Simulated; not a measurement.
# Band gap of As2S3 (layers cut from the bulk crystal) from density functionals to GW, part 2 of 2

Aim: the gap of As2S3 (layers cut from the bulk crystal) at several levels of theory on one structure, with the time that each takes.

Density functionals, hybrids and G0W0, plane waves, PAW. Known limits of the many-body steps: finite bands, screening cutoff and k mesh; no spin-orbit coupling in G0W0; screening cutoff under 40 eV in some runs; crude mesh.

So far. Step 4 (HSE06 on the 2×2×1 mesh): Over mesh and listed points the gap is 3.165 eV, from k = (0.300, 0.000, 0.000) to k = (0.500, 0.000, 0.000). The least direct gap found is 3.210 eV, at k = (0.500, 0.000, 0.000). On the 2×2×1 mesh alone the same run gives 3.210 eV, so that mesh misses an edge of HSE06: 3.210 − 3.165 = +0.045 eV. HSE06 against PBE: 3.165 − 2.175 = +0.990 eV. The runs also differ in mesh (4×2×1 and 2×2×1), so how much of this comes from the functional alone is not known.

## Step 6: G0W0@PBE, 2×2×1 mesh, 980 empty bands, screening to 45 eV, PAW set soft_1 files

G0W0 replaces the xc potential by a self-energy built once from the orbitals of the start. Levels are corrected in the window of bands that the input names, at points of the mesh.

This step: G0W0 on PBE, plane waves, PAW; PAW set soft_1.

The input, input.yaml:

```yaml
crystal:
  lattice:
    - [5.8670949069, -0.0055456999, 0.0]
    - [0.0131531213, 8.6120453409, 0.0]
    - [0.0, 0.0, 28.3]
  atoms:
    - { symbol: S, position: [0.3059733602, 0.7711506235, 0.4548372078] }
    - { symbol: S, position: [0.0618591144, 0.270539523, 0.4552225874] }
    - { symbol: As, position: [0.9578112768, 0.8769933328, 0.4720284003] }
    - { symbol: As, position: [0.4099828335, 0.376512334, 0.4722576908] }
    - { symbol: S, position: [0.8056826654, 0.6475102127, 0.4987652584] }
    - { symbol: S, position: [0.5620317576, 0.1475689086, 0.4995567702] }
    - { symbol: As, position: [0.4656035102, 0.7323182814, 0.5275858477] }
    - { symbol: As, position: [0.9030887977, 0.2315797138, 0.5280450247] }
    - { symbol: S, position: [0.0153490703, 0.9834420927, 0.5451627922] }
    - { symbol: S, position: [0.3521391439, 0.4848432675, 0.5451068032] }
  periodic: [true, true, false]
kpoints:
  mp_grid: { grid: [2, 2, 1] }
hamiltonian:
  xc: pbe
  pseudopotentials: { kind: paw, paw: { folder: soft_1 } }
scf:
  occupations: { method: fixed }
  convergence: { dr2_threshold: 1.0e-10 }
gw:
  n_empty_bands: 980
  ecut_chi: 45.0
  qp_bands: [v3, c3]
  qp_kpoints: band_edges
  screening: { model: contour_deformation }
```

Launch:

```console
$ dft run input.yaml --threads 4 --pin off --max-ram 17510MiB --backend cpu --events-out ev --progress --plain --runs-dir out
```

Numbers of over 12 decimals in the logs are rounded to 6 here.

Output:

```text
[...]
Crystal: 10 atoms, lattice volume = 1429.936 Å³
Basis set: ecut = 420 eV, 27981 PW (Γ)
Bands: 58, of which v1, the nominal top of the filled ones, is band 48 counted from 1 (47 counted from 0)
Symmetry: 1 space group operations
[...]
k-points: 4
[...]
1    47     -5.9358   -17.5657     2.1301   -14.8730  0.7357    -6.5071    -6.4984  root
[...]
3    48     -6.0158   -17.7694     2.3695   -14.8025  0.7290    -6.6238    -6.6131  root
     3    49     -3.3026    -9.1149    -3.0625   -13.2352  0.7662    -2.2158    -2.2448  root
     3    50     -3.2972    -9.1286    -3.0620   -13.2488  0.7661    -2.2100    -2.2390  root
     3    51     -2.9476    -8.6914    -3.1889   -12.9305  0.7608    -1.8665    -1.8974  root
[key lines of the parts left out:]
SCF converged after 14 iterations
Free energy (F): -24838.227739 eV
Fermi energy:    -5.654421 eV
```

Elapsed: 14 min, on 4 threads of Arm Neoverse V1, shared host; peak memory 10 GiB.

Numbers from this step:

```yaml
bands_summed: 1028
plane_waves_in_the_screening_matrix: 993
g0w0_gap_over_the_corrected_points: 3.831 eV
k_of_the_valence_top: -0.5, 0, 0
k_of_the_conduction_bottom: -0.5, 0, 0
starting_gap_on_the_mesh: 2.211 eV
z_at_the_valence_top: 0.7352
z_at_the_conduction_bottom: 0.7666
least_direct_g0w0_gap_over_the_corrected_points: 3.831 eV
```

Over all 4 irreducible mesh points the G0W0 gap is 3.831 eV, direct, at k = (-0.500, 0.000, 0.000). The PBE gap of this run on the mesh is 2.211 eV. The two states that bound the G0W0 gap lie that far apart at the start, so the correction of the gap is 3.831 − 2.211 = +1.620 eV.

## Step 7: All levels together

Each gap is the least one over the points named; times are wall times on shared hosts, not benchmarks. A G0W0 time includes the run's own self-consistent start. Runs with listed points see these and the mesh alone, so an edge that moves elsewhere is missed. Rows marked * are further runs, not shown as steps, whose inputs differ from the G0W0 step on the same start in the columns given; solver thresholds can differ too. Symmetry makes (0.500, 0.000, 0.000) and (-0.500, 0.000, 0.000) one point.

```tsv
level	mesh	files, cutoff	bands summed, screening	points	gap (eV)	valence top	conduction bottom	least direct gap (eV)	time
PBE	4×2×1	soft_1 PAW, 420 eV	-	mesh and path	2.175	(0.300, 0.000, 0.000)	(0.500, 0.000, 0.000)	2.210	70 s
r2SCAN	4×2×1	soft_1 PAW, 500 eV	-	mesh and listed points	2.467	(0.300, 0.000, 0.000)	(0.500, 0.000, 0.000)	2.501	61 s
HSE06	2×2×1	soft_1 PAW, 420 eV	-	mesh and listed points	3.165	(0.300, 0.000, 0.000)	(0.500, 0.000, 0.000)	3.210	5 min
PBE0	2×2×1	soft_1 PAW, 420 eV	-	mesh and listed points	3.890	(0.300, 0.000, 0.000)	(0.500, 0.000, 0.000)	3.946	4.9 min
G0W0@PBE*	2×2×1	soft_1 PAW, 420 eV	209, 13.5 eV	all 4 irreducible mesh points	3.943	(-0.500, 0.000, 0.000)	(-0.500, 0.000, 0.000)	3.943	70 s
G0W0@PBE*	2×2×1	soft_1 PAW, 420 eV	503, 27 eV	all 4 irreducible mesh points	3.814	(-0.500, 0.000, 0.000)	(-0.500, 0.000, 0.000)	3.814	3.5 min
G0W0@PBE	2×2×1	soft_1 PAW, 420 eV	1028, 45 eV	all 4 irreducible mesh points	3.831	(-0.500, 0.000, 0.000)	(-0.500, 0.000, 0.000)	3.831	14 min
```

## Step 8: What came out

- PBE, over mesh and path: 2.175 eV
- r2SCAN, over mesh and listed points: 2.467 eV
- HSE06, over mesh and listed points: 3.165 eV
- PBE0, over mesh and listed points: 3.890 eV
- G0W0@PBE (1028 bands, 2×2×1), over all 4 irreducible mesh points: 3.831 eV
- known limits: finite bands, screening cutoff and k mesh; no spin-orbit coupling in G0W0; screening cutoff under 40 eV in some runs; crude mesh

In words: The rows run from 2.175 eV (PBE) to 3.943 eV (G0W0@PBE (209 bands, 2×2×1)). They differ in mesh, plane-wave cutoff, bands and screening cutoff of G0W0 and the points over which the gap was sought as well as in level, so only pairs that share these are like for like. PBE0 against HSE06: 3.890 − 3.165 = +0.725 eV, with the same mesh, files and cutoff, and both edges at the same k points. G0W0@PBE (1028 bands, 2×2×1) moves the gap of its own start on the mesh by 3.831 − 2.211 = +1.620 eV, between the same two levels. Over mesh and path, PBE puts the valence top at k = (0.300, 0.000, 0.000), where no G0W0 correction was computed. The G0W0 gap over the whole zone is therefore not known from this run; at its settings it can only be equal to or under the 3.831 eV found, and no correction is carried over from another point. For the start itself the gap is 2.175 eV over mesh and path and 2.211 eV on the mesh of the G0W0 run, in runs that differ in mesh (4×2×1 and 2×2×1). For G0W0@PBE: from 209 bands and 13.5 eV to 1028 bands and 45 eV the gap moves by 3.831 − 3.943 = −0.112 eV (rung by rung 3.943, 3.814, 3.831 eV); bands and screening cutoff rise together, so their parts are not told apart. The gap turns back along the series (3.943, 3.814, 3.831 eV), so no line is drawn and the limit is not known. The G0W0 runs are scalar-relativistic. No pair of G0W0 runs that differ in the mesh alone is shown (2×2×1 is a supercell whose nearest images lie 12 Å apart), so the error from the mesh is not known here. G0W0 is shown with one set of atomic data (soft_1 PAW), so the error from the files is not known here. A screening cutoff under 40 eV is crude: G0W0@PBE with 209 bands at 13.5 eV and G0W0@PBE with 503 bands at 27 eV. The 2×2×1 mesh is crude for this cell: the images of its supercell lie only 12 Å apart. Failed or unusable runs of this series, left out of the table: PBE+SOC (4×2×1 mesh, soft_1 PAW files, 420 eV) reached its time limit after 6.8 min; G0W0@HSE06 (2×2×1 mesh, soft_1 PAW files, 420 eV, 455 empty bands) reached its time limit after 20 min.

[Paths, hosts, dates, memory and timing lines, banners, echoed tables and standing remarks are left out of the program output.]

[Logs are printed without paths, hosts, clocks, repeated set-up lines and the standing remarks that a program may print on its own settings, such as how far it seeks lower states.]

[Runs of the session that timed out or met a known fault of the program may be left out.]

[Cells called generated may have been cut or substituted from an entry of the Crystallography Open Database or the Materials Project.]

[Hosts, paths, dates, database ids (printed as entryN), source tags and the programs' standing remarks are cut or masked in the printed files.]
